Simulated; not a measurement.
# H_i (bond centre, by F) in YF3 (Pnma), charge −1

Wanted: the geometry of H_i (bond centre, by F) at charge −1 in YF3 (Pnma), and the states that it brings. We take a cell of 64 host atoms with 1 H put in.

Method: plane-wave PAW DFT, r2SCAN; relaxation and single points of a defect supercell at fixed charge in a uniform background.

## (1) Starting point

The cell holds 65 atoms: 16 Y, 48 F and 1 H. Its edges and angles: a = 9.367 Å, b = 9.367 Å, c = 8.755 Å, α = 90.0°, β = 90.0°, γ = 85.8°. It derives from YF3 (space group Pnma). Nearest the centre at fractional (0.402, 0.348, 0.662): H65 at 0.00 Å, F51 at 1.15 Å, Y37 at 1.15 Å, F58 at 2.28 Å, F41 at 2.28 Å, F47 at 2.30 Å, F63 at 2.30 Å, F56 at 2.72 Å. The cell carries charge −1.

Known beforehand: the electronic dielectric constant, (2.81, 2.74, 2.67), and the static one, (10.69, 10.35, 16.22), computed on the host (DFPT, PBEsol).

The cell's shortest repeat is 8.8 Å.

## (2) Geometry, r2SCAN

Random displacements of about 0.05 Å break the site symmetry at the start, so that the relaxation can reach a distorted minimum if there is one. Forces are taken at the zone centre alone. The cell holds 1 electron more than the neutral one, with a uniform background that keeps it neutral on the whole.

File qm1.relax/input.yaml:

```yaml
crystal:
  lattice:
    - [6.37501595, 6.86314393, 0.0]
    - [-6.37501595, 6.86314393, 0.0]
    - [0.0, 0.0, 8.75472321]
  atoms:
    - { symbol: "Y", position: [0.19056801, 0.55943199, 0.46906207] }
    - { symbol: "Y", position: [0.69056801, 0.05943199, 0.46906207] }
    - { symbol: "Y", position: [0.05943199, 0.19056801, 0.21906207] }
    - { symbol: "Y", position: [0.55943199, 0.69056801, 0.21906207] }
    - { symbol: "Y", position: [0.44056801, 0.30943199, 0.28093793] }
    - { symbol: "Y", position: [0.94056801, 0.80943199, 0.28093793] }
    - { symbol: "Y", position: [0.30943199, 0.94056801, 0.03093793] }
    - { symbol: "Y", position: [0.80943199, 0.44056801, 0.03093793] }
    - { symbol: F, position: [0.30105187, 0.13576793, 0.1897526] }
    - { symbol: F, position: [0.80105187, 0.63576793, 0.1897526] }
    - { symbol: F, position: [0.44894813, 0.11423207, 0.4397526] }
    - { symbol: F, position: [0.94894813, 0.61423207, 0.4397526] }
    - { symbol: F, position: [0.36423207, 0.69894813, 0.0602474] }
    - { symbol: F, position: [0.86423207, 0.19894813, 0.0602474] }
    - { symbol: F, position: [0.38576793, 0.55105187, 0.3102474] }
    - { symbol: F, position: [0.88576793, 0.05105187, 0.3102474] }
    - { symbol: F, position: [0.38629939, 0.86370061, 0.29414956] }
    - { symbol: F, position: [0.88629939, 0.36370061, 0.29414956] }
    - { symbol: F, position: [0.36370061, 0.38629939, 0.04414956] }
    - { symbol: F, position: [0.86370061, 0.88629939, 0.04414956] }
    - { symbol: F, position: [0.13629939, 0.11370061, 0.45585044] }
    - { symbol: F, position: [0.63629939, 0.61370061, 0.45585044] }
    - { symbol: F, position: [0.11370061, 0.63629939, 0.20585044] }
    - { symbol: F, position: [0.61370061, 0.13629939, 0.20585044] }
    - { symbol: F, position: [0.11423207, 0.94894813, 0.1897526] }
    - { symbol: F, position: [0.61423207, 0.44894813, 0.1897526] }
    - { symbol: F, position: [0.13576793, 0.80105187, 0.4397526] }
    - { symbol: F, position: [0.63576793, 0.30105187, 0.4397526] }
    - { symbol: F, position: [0.05105187, 0.38576793, 0.0602474] }
    - { symbol: F, position: [0.55105187, 0.88576793, 0.0602474] }
    - { symbol: F, position: [0.19894813, 0.36423207, 0.3102474] }
    - { symbol: F, position: [0.69894813, 0.86423207, 0.3102474] }
    - { symbol: "Y", position: [0.19056801, 0.55943199, 0.96906207] }
    - { symbol: "Y", position: [0.69056801, 0.05943199, 0.96906207] }
    - { symbol: "Y", position: [0.05943199, 0.19056801, 0.71906207] }
    - { symbol: "Y", position: [0.55943199, 0.69056801, 0.71906207] }
    - { symbol: "Y", position: [0.44056801, 0.30943199, 0.78093793] }
    - { symbol: "Y", position: [0.94056801, 0.80943199, 0.78093793] }
    - { symbol: "Y", position: [0.30943199, 0.94056801, 0.53093793] }
    - { symbol: "Y", position: [0.80943199, 0.44056801, 0.53093793] }
    - { symbol: F, position: [0.30105187, 0.13576793, 0.6897526] }
    - { symbol: F, position: [0.80105187, 0.63576793, 0.6897526] }
    - { symbol: F, position: [0.44894813, 0.11423207, 0.9397526] }
    - { symbol: F, position: [0.94894813, 0.61423207, 0.9397526] }
    - { symbol: F, position: [0.36423207, 0.69894813, 0.5602474] }
    - { symbol: F, position: [0.86423207, 0.19894813, 0.5602474] }
    - { symbol: F, position: [0.38576793, 0.55105187, 0.8102474] }
    - { symbol: F, position: [0.88576793, 0.05105187, 0.8102474] }
    - { symbol: F, position: [0.38629939, 0.86370061, 0.79414956] }
    - { symbol: F, position: [0.88629939, 0.36370061, 0.79414956] }
    - { symbol: F, position: [0.36370061, 0.38629939, 0.54414956] }
    - { symbol: F, position: [0.86370061, 0.88629939, 0.54414956] }
    - { symbol: F, position: [0.13629939, 0.11370061, 0.95585044] }
    - { symbol: F, position: [0.63629939, 0.61370061, 0.95585044] }
    - { symbol: F, position: [0.11370061, 0.63629939, 0.70585044] }
    - { symbol: F, position: [0.61370061, 0.13629939, 0.70585044] }
    - { symbol: F, position: [0.11423207, 0.94894813, 0.6897526] }
    - { symbol: F, position: [0.61423207, 0.44894813, 0.6897526] }
    - { symbol: F, position: [0.13576793, 0.80105187, 0.9397526] }
    - { symbol: F, position: [0.63576793, 0.30105187, 0.9397526] }
    - { symbol: F, position: [0.05105187, 0.38576793, 0.5602474] }
    - { symbol: F, position: [0.55105187, 0.88576793, 0.5602474] }
    - { symbol: F, position: [0.19894813, 0.36423207, 0.8102474] }
    - { symbol: F, position: [0.69894813, 0.86423207, 0.8102474] }
    - { symbol: H, position: [0.402248, 0.347752, 0.66232] }
  host:
    repeats: [1, 1, 2]
    atoms:
      - { symbol: "Y", position: [0.19056801, 0.55943199, 0.93812415] }
      - { symbol: "Y", position: [0.69056801, 0.05943199, 0.93812415] }
      # ... 30 more atoms of the perfect host
total_charge: -1
basis:
  ecutwfc: 500
  xc_grid: 2
hamiltonian:
  xc: r2scan
kpoints:
  mp_grid: { grid: [1, 1, 1] }
scf:
  occupations: { method: fixed }
  max_iter: 60
output:
  forces: true
  charged_corrections:
    epsilon: [2.81, 2.74, 2.67]
    static_epsilon: [10.69, 10.35, 16.22]
    defect_position: [0.402248, 0.347752, 0.66232]
relax:
  f_tol: 0.02
  max_steps: 80
  random_displacement: { amplitude: 0.05, seed: 4105 }
checkpoint:
  write: "../qm1.relax.run"
  compress: false
  write_wavefunctions: true
  write_every: 100000
```

Command:

```bash
dft run input.yaml --threads 4 --pin off --max-ram 6594MiB --backend cpu --events-out ev --progress --plain --runs-dir out
```

Numbers of over 12 decimals in the logs are rounded to 6 here.

The log of the run:

```text
[... repeated set-up lines and file paths are left out, and long positions are rounded to six places ...]
Engine: dft, aarch64-unknown-linux-gnu
Pseudopotentials: kind: paw
Pseudopotential: Y, paw, valence charge 11, recommended cutoff 500 eV (meta_gga), Y.paw
Pseudopotential: F, paw, valence charge 7, recommended cutoff 500 eV (meta_gga), F.paw
Pseudopotential: H, paw, valence charge 1, recommended cutoff 500 eV (meta_gga), H.paw
Functional definition: r2SCAN
  parameter k0 = 0.174
  parameter k1 = 0.065
  parameter a1 = 4.9479
  exchange = r2scan_x(k0 = k0, k1 = k1, a1 = a1)
  correlation = r2scan_c
Crystal: 65 atoms, lattice volume = 766.085 Å³
Basis set: ecut = 500 eV, 19437 PW (Γ), exchange–correlation on 144×144×128 points (8 copies of the dense FFT grid, shifted against one another)
Bands: 322, of which v1, the nominal top of the filled ones, is band 257 counted from 1 (256 counted from 0)
Symmetry: 1 space group operations
k-points: 1
Non-local potential: Y, projectors of the file, l = 0: 3, l = 1: 2, l = 2: 2, l = 3: 1
Non-local potential: F, projectors of the file, l = 0: 2, l = 1: 2, l = 2: 1
Non-local potential: H, projectors of the file, l = 0: 2, l = 1: 1
PAW form: soft (Blöchl's): semilocal exchange-correlation on the pseudo side does not see the compensation charge
PAW frozen core: Y, regenerated for the run's functional (the file was generated under x = pbe(κ = 0.804, μ = 0.219515), c = pbe(β = 0.066725))
PAW frozen core: F, regenerated for the run's functional (the file was generated under x = pbe(κ = 0.804, μ = 0.219515), c = pbe(β = 0.066725))
PAW one-centre angular grid: Y, 590 points (default); XC on 160 Gauss nodes
PAW one-centre angular grid: F, 302 points (default); XC on 160 Gauss nodes
PAW one-centre angular grid: H, 302 points (default); XC on 160 Gauss nodes
Initial density: superposition of atomic densities (neutral atoms scaled as one to the charged cell's electrons: chi_scale 0, normalization atom), corrected by the library's trained network
Initial wavefunctions: pseudopotential atomic-orbital guess
Functional: x = r2scan, c = r2scan; τ floored in thin density (d = 2e-4 eV/Å³)
SCF iter   1: F=—  HF=-100762.729727 eV  |F-HF|=—  |Δ(HF+E_count)|=         —  Δρ=2.09e-2  dr2=5.59e0  dr2_τ=2.30e0  ethr=1.77e-3  ⟨swp⟩=4.0  Hψ=1070  notcnv=0  defer=61
preconditioner: auto → Resta (q_TF=auto, 2.553 Å⁻¹)  ε∞=3.4  [insulator: Δε(μ)=1.777 eV  Ē_g=18.858 eV  n_scr=218 (ndim 8)  ℏωp=29.4 eV  f_vac=0.035  ε∞_Penn≈3.4]
SCF iter   2: F=—  HF=-100762.769924 eV  |F-HF|=—  |Δ(HF+E_count)|=   4.02e-2  Δρ=8.34e-3  dr2=7.25e-1  dr2_τ=8.82e-2  ethr=1.09e-3  ⟨swp⟩=2.0  Hψ=589  notcnv=0  defer=62
SCF iter   3: F=—  HF=-100762.649763 eV  |F-HF|=—  |Δ(HF+E_count)|=   1.20e-1  Δρ=4.07e-3  dr2=1.77e-1  dr2_τ=1.58e-2  ethr=1.41e-4  ⟨swp⟩=3.0  Hψ=734  notcnv=0  defer=63
SCF iter   4: F=—  HF=-100762.652372 eV  |F-HF|=—  |Δ(HF+E_count)|=   2.61e-3  Δρ=2.97e-3  dr2=1.24e-1  dr2_τ=8.04e-3  ethr=3.44e-5  ⟨swp⟩=3.0  Hψ=652  notcnv=0  defer=63
SCF iter   5: F=—  HF=-100762.640184 eV  |F-HF|=—  |Δ(HF+E_count)|=   1.22e-2  Δρ=1.57e-3  dr2=2.78e-2  dr2_τ=7.11e-4  ethr=2.42e-5  ⟨swp⟩=2.0  Hψ=408  notcnv=0  defer=63
SCF iter   6: F=—  HF=-100762.636448 eV  |F-HF|=—  |Δ(HF+E_count)|=   3.74e-3  Δρ=3.72e-4  dr2=8.79e-4  dr2_τ=1.54e-4  ethr=5.41e-6  ⟨swp⟩=3.0  Hψ=505  notcnv=0  defer=63
SCF iter   7: F=—  HF=-100762.638678 eV  |F-HF|=—  |Δ(HF+E_count)|=   2.23e-3  Δρ=2.59e-4  dr2=1.00e-3  dr2_τ=3.96e-5  ethr=1.71e-7  ⟨swp⟩=3.0  Hψ=708  notcnv=0  defer=63
SCF iter   8: F=—  HF=-100762.638584 eV  |F-HF|=—  |Δ(HF+E_count)|=   9.40e-5  Δρ=4.75e-5  dr2=2.59e-5  dr2_τ=6.19e-6  ethr=1.71e-7  ⟨swp⟩=2.0  Hψ=406  notcnv=0  defer=63
SCF iter   9: F=-100762.638584 eV  HF=-100762.638585 eV  |F-HF|=8.62e-7  |Δ(HF+E_count)|=   1.25e-6  Δρ=1.43e-5  dr2=2.20e-6  dr2_τ=1.21e-7  ethr=1.95e-9  ⟨swp⟩=5.0  Hψ=985  notcnv=0
SCF 1 converged in 9 iterations: F = -100762.638584 eV  dr2 = 2.20e-6
  greatest PAW one-centre occupation: 0.996 electrons in one spin orbital (limit 2), on the Y atom at site 5 (counted from 0), in its partial waves of l = 0
relax step   1: F+E_penalty+E_count = -100762.63858397 eV  Δ(F+E_penalty+E_count) = +0.000e0 eV  max|allowed force component| = 2.362e1 eV/Å  Δτ_max = 0.0000 Å  (9 SCF iters, dr2 threshold 1.00e-5 eV, accepted)
[... the SCF cycles and remarks between the steps are left out from here to the last step ...]
relax step   2: F+E_penalty+E_count = -100768.94973267 eV  Δ(F+E_penalty+E_count) = -6.311e0 eV  max|allowed force component| = 9.023e0 eV/Å  Δτ_max = 0.1901 Å  (7 SCF iters, dr2 threshold 1.00e-4 eV, accepted)
relax step   3: F+E_penalty+E_count = -100771.45330643 eV  Δ(F+E_penalty+E_count) = -2.504e0 eV  max|allowed force component| = 4.384e0 eV/Å  Δτ_max = 0.1950 Å  (6 SCF iters, dr2 threshold 1.00e-4 eV, accepted)
relax step   4: F+E_penalty+E_count = -100772.64147865 eV  Δ(F+E_penalty+E_count) = -1.188e0 eV  max|allowed force component| = 9.551e-1 eV/Å  Δτ_max = 0.1996 Å  (6 SCF iters, dr2 threshold 1.00e-4 eV, accepted)
relax step   5: F+E_penalty+E_count = -100773.11051608 eV  Δ(F+E_penalty+E_count) = -4.690e-1 eV  max|allowed force component| = 6.457e-1 eV/Å  Δτ_max = 0.1949 Å  (6 SCF iters, dr2 threshold 5.70e-5 eV, accepted)
relax step   6: F+E_penalty+E_count = -100773.31109068 eV  Δ(F+E_penalty+E_count) = -2.006e-1 eV  max|allowed force component| = 9.000e-1 eV/Å  Δτ_max = 0.1929 Å  (6 SCF iters, dr2 threshold 2.61e-5 eV, accepted)
relax step   7: F+E_penalty+E_count = -100773.56693375 eV  Δ(F+E_penalty+E_count) = -2.558e-1 eV  max|allowed force component| = 7.468e-1 eV/Å  Δτ_max = 0.1959 Å  (6 SCF iters, dr2 threshold 1.00e-4 eV, accepted)
relax step   8: F+E_penalty+E_count = -100773.86405256 eV  Δ(F+E_penalty+E_count) = -2.971e-1 eV  max|allowed force component| = 6.894e-1 eV/Å  Δτ_max = 0.1955 Å  (6 SCF iters, dr2 threshold 1.00e-4 eV, accepted)
relax step   9: F+E_penalty+E_count = -100774.16959617 eV  Δ(F+E_penalty+E_count) = -3.055e-1 eV  max|allowed force component| = 6.811e-1 eV/Å  Δτ_max = 0.1954 Å  (6 SCF iters, dr2 threshold 1.00e-4 eV, accepted)
relax step  10: F+E_penalty+E_count = -100774.57315207 eV  Δ(F+E_penalty+E_count) = -4.036e-1 eV  max|allowed force component| = 6.483e-1 eV/Å  Δτ_max = 0.1954 Å  (6 SCF iters, dr2 threshold 1.00e-4 eV, accepted)
relax step  11: F+E_penalty+E_count = -100774.95749626 eV  Δ(F+E_penalty+E_count) = -3.843e-1 eV  max|allowed force component| = 5.539e-1 eV/Å  Δτ_max = 0.2000 Å  (6 SCF iters, dr2 threshold 1.00e-4 eV, accepted)
relax step  12: F+E_penalty+E_count = -100775.27707934 eV  Δ(F+E_penalty+E_count) = -3.196e-1 eV  max|allowed force component| = 2.659e-1 eV/Å  Δτ_max = 0.2000 Å  (6 SCF iters, dr2 threshold 1.00e-4 eV, accepted)
relax step  13: F+E_penalty+E_count = -100775.31170348 eV  Δ(F+E_penalty+E_count) = -3.462e-2 eV  max|allowed force component| = 1.874e-1 eV/Å  Δτ_max = 0.1370 Å  (6 SCF iters, dr2 threshold 1.63e-5 eV, accepted)
relax step  14: F+E_penalty+E_count = -100775.32918449 eV  Δ(F+E_penalty+E_count) = -1.748e-2 eV  max|allowed force component| = 2.936e-2 eV/Å  Δτ_max = 0.0335 Å  (6 SCF iters, dr2 threshold 8.09e-6 eV, accepted)
SCF iter   1: F=—  HF=-100775.326094 eV  |F-HF|=—  |Δ(HF+E_count)|=         —  Δρ=2.84e-4  dr2=3.87e-4  dr2_τ=6.99e-3  ethr=4.79e-7  ⟨swp⟩=5.0  Hψ=684  notcnv=0  defer=63
SCF iter   2: F=—  HF=-100775.327287 eV  |F-HF|=—  |Δ(HF+E_count)|=   1.19e-3  Δρ=1.28e-4  dr2=9.15e-5  dr2_τ=7.47e-6  ethr=7.52e-8  ⟨swp⟩=2.0  Hψ=596  notcnv=0  defer=63
SCF iter   3: F=—  HF=-100775.329423 eV  |F-HF|=—  |Δ(HF+E_count)|=   2.14e-3  Δρ=3.20e-5  dr2=5.04e-6  dr2_τ=9.00e-7  ethr=1.78e-8  ⟨swp⟩=3.0  Hψ=509  notcnv=0  defer=58
SCF iter   4: F=—  HF=-100775.329425 eV  |F-HF|=—  |Δ(HF+E_count)|=   1.43e-6  Δρ=1.18e-5  dr2=5.97e-7  dr2_τ=1.03e-7  ethr=9.81e-10  ⟨swp⟩=2.0  Hψ=499  notcnv=0  defer=58
SCF iter   5: F=—  HF=-100775.329425 eV  |F-HF|=—  |Δ(HF+E_count)|=   2.09e-7  Δρ=4.48e-6  dr2=1.03e-7  dr2_τ=1.48e-8  ethr=1.95e-11  ⟨swp⟩=4.0  Hψ=970  notcnv=0
SCF iter   6: F=-100775.329425 eV  HF=-100775.329425 eV  |F-HF|=1.05e-9  |Δ(HF+E_count)|=   3.36e-8  Δρ=8.07e-7  dr2=3.33e-9  dr2_τ=4.20e-10  ethr=1.95e-11  ⟨swp⟩=4.0  Hψ=835  notcnv=0
SCF 15 converged in 6 iterations: F = -100775.329425 eV  dr2 = 3.33e-9
relax step  15: F+E_penalty+E_count = -100775.32942514 eV  Δ(F+E_penalty+E_count) = -2.406e-4 eV  max|allowed force component| = 8.896e-3 eV/Å  Δτ_max = 0.0048 Å  (6 SCF iters, accepted)
NSCF: frozen V_eff on 1 k-points
the band table was solved once a step of the walk had ended and its energy, with any forces and stress, was formed, with the checks that follow a solve (1328 applications of the Hamiltonian). They found nothing against the state; [...]
iter 1 solved again at ethr=1.00e-12 eV; its pass at ethr=3.10e-3 eV (dr2=3.37e-9 eV) is discarded
SCF iter   1: F=—  HF=-100775.329425 eV  |F-HF|=—  |Δ(HF+E_count)|=         —  Δρ=8.08e-7  dr2=3.33e-9  dr2_τ=4.20e-10  ethr=1.00e-12  ⟨swp⟩=2.0  Hψ=1146  notcnv=0
SCF iter   2: F=-100775.329425 eV  HF=-100775.329425 eV  |F-HF|=5.24e-10  |Δ(HF+E_count)|=  8.44e-10  Δρ=4.50e-7  dr2=1.27e-9  dr2_τ=1.23e-10  ethr=1.00e-12  ⟨swp⟩=2.0  Hψ=570  notcnv=0
SCF 16 converged in 2 iterations: F = -100775.329425 eV  dr2 = 1.27e-9
NSCF: frozen V_eff on 1 k-points
the band table was solved once a step of the walk had ended and its energy, with any forces and stress, was formed, with the checks that follow a solve (892 applications of the Hamiltonian). They found nothing against the state; [...]
SCF converged after 2 iterations
Free energy (F): -100775.329425 eV
Harris-Foulkes:  -100775.329425 eV  (|F-HF|=5.24e-10)
Internal energy: -100775.329425 eV  (E = F + TS)
E sigma→0 (E₀):  -100775.329425 eV
Fermi energy:    8.373464 eV
--- Per-component energies (eV) ---
  E_band       = -3030.742849
  E_kinetic    = 14939.605646
  E_local      = -32963.953500  (includes V_loc(G=0)·N_el)
  E_nonlocal   = 4282.446642
  E_hartree    = 11727.623165
  E_xc         = -6559.202623
  E_vxc        = -9213.776971  (∫ρ·V_xc dr)
  E_paw        = -55216.854170  (= ΣΔE_a)
  E_vpaw       = -4130.244884  (= ΣTr[D̂ρ^β])
  E_aug_tail   = 0.050065  (compensation charges beyond the density's cutoff)
  E_vtau       = 599.883818  (kinetic-family band-sum trace: ∫τ·v_τ [+ j·A + Jᵃ·Aᵃ] dr)
  E_ewald      = -36981.074600
  E_core_change = -3.970048  (= ΣΔE_core)
  E_smearing   = -0.000000  (= −TS)
  E_closure    = -0.000000  (closes the sum)
  E_deformation_potential = -16.776734  (in the stress; not in F)
  Σ components = -100775.329425   (vs F -100775.329425, Δ=0.00e0)
--- Forces (eV/Å), atoms counted from 1 ---
  atom   1  Y     -0.00884031     0.00114858    -0.00235560
  atom   2  Y      0.00426636    -0.00051775    -0.00511173
  [... 8 atoms left out ...]
  atom  11  F     -0.00011162     0.00212827     0.00029874
  [... 16 atoms left out ...]
  atom  28  F      0.00030614    -0.00379258     0.00128650
  [... 8 atoms left out ...]
  atom  37  Y     -0.00006713     0.00137844     0.00423525
  [... 3 atoms left out ...]
  atom  41  F     -0.00050367     0.00400098     0.00082978
  [... 5 atoms left out ...]
  atom  47  F      0.00106267    -0.00149301     0.00079963
  [... 3 atoms left out ...]
  atom  51  F      0.00161454    -0.00018792     0.00060949
  [... 4 atoms left out ...]
  atom  56  F     -0.00082076     0.00019447    -0.00000451
  [... 1 atom left out ...]
  atom  58  F      0.00049909    -0.00434583     0.00071710
  [... 4 atoms left out ...]
  atom  63  F      0.00106574     0.00052507     0.00060004
  [... 1 atom left out ...]
  atom  65  H      0.00163277     0.00098558    -0.00443296
  max |Σ_I F_I| component: 3.58e-3 eV/Å
--- Charged-cell corrections in eV (Makov–Payne, q = -1.000 e, ε = [10.690, 10.350, 16.220]) ---
  F (periodic)     = -100775.329425  (uncorrected; the corrections below are reported, never added to it)
  E_corr1          = +0.178796  (monopole, q²α_M/2ε̄L, of the cell on which ε is isotropic)
  F Makov-Payne    = -100775.150630  (F + E_corr1; no measured alignment; for a localised charge, not one spread in a band: unchecked)
  no potential alignment in this run, which stands beside a crystal: run the host's input off dft write-host-input, and read the two finished runs by dft place-levels (neither reads a slab, a wire or a sheet, whose cell leaves a vacuum)
--- Band table (eV) ---
  k-point 0: bands = ["-34.8818", "-34.8745", "-34.8694", "-34.8685", [... 314 left out ...] "15.7174", "15.7851", "15.7990", "15.8546"]
--- Relaxed structure (15 steps of the walk, 15 accepted, 0 SCFs on fresh bases) ---
  F+E_penalty+E_count = -100775.32942514 eV   max|allowed force component| = 8.896e-3 eV/Å
  atoms:
    - { symbol: Y, position: [0.185151, 0.565083, 0.464585] }
    - { symbol: Y, position: [0.677387, 0.072855, 0.483131] }
    [... 8 atoms left out ...]
    - { symbol: F, position: [0.436991, 0.089692, 0.405273] }
    [... 16 atoms left out ...]
    - { symbol: F, position: [0.660532, 0.313265, 0.405290] }
    [... 8 atoms left out ...]
    - { symbol: Y, position: [0.449785, 0.300441, 0.765069] }
    [... 3 atoms left out ...]
    - { symbol: F, position: [0.299770, 0.132285, 0.683179] }
    [... 5 atoms left out ...]
    - { symbol: F, position: [0.390126, 0.546326, 0.810637] }
    [... 3 atoms left out ...]
    - { symbol: F, position: [0.348624, 0.401611, 0.543480] }
    [... 4 atoms left out ...]
    - { symbol: F, position: [0.641201, 0.109060, 0.738876] }
    [... 1 atom left out ...]
    - { symbol: F, position: [0.617934, 0.450465, 0.683159] }
    [... 4 atoms left out ...]
    - { symbol: F, position: [0.203916, 0.360115, 0.810632] }
    [... 1 atom left out ...]
    - { symbol: H, position: [0.522717, 0.227457, 0.567690] }
```

Elapsed: 1.9 min, on 4 threads of Arm Neoverse V2, shared host; peak memory 1.4 GiB; 7.4 min of CPU time.

(Part 1 of 2 ends here.)

[Logs are printed without paths, hosts, clocks, repeated set-up lines and the standing remarks that a program may print on its own settings, such as how far it seeks lower states.]

[Hosts, paths, dates, database ids (printed as entryN), source tags and the programs' standing remarks are cut or masked in the printed files.]

[A defect's name tells the site on which it was built; relaxed atoms can leave that site.]

[For some hosts the program warned that the k-mesh of the response run may be too coarse for force constants and the static dielectric constant; such warnings are not shown here.]
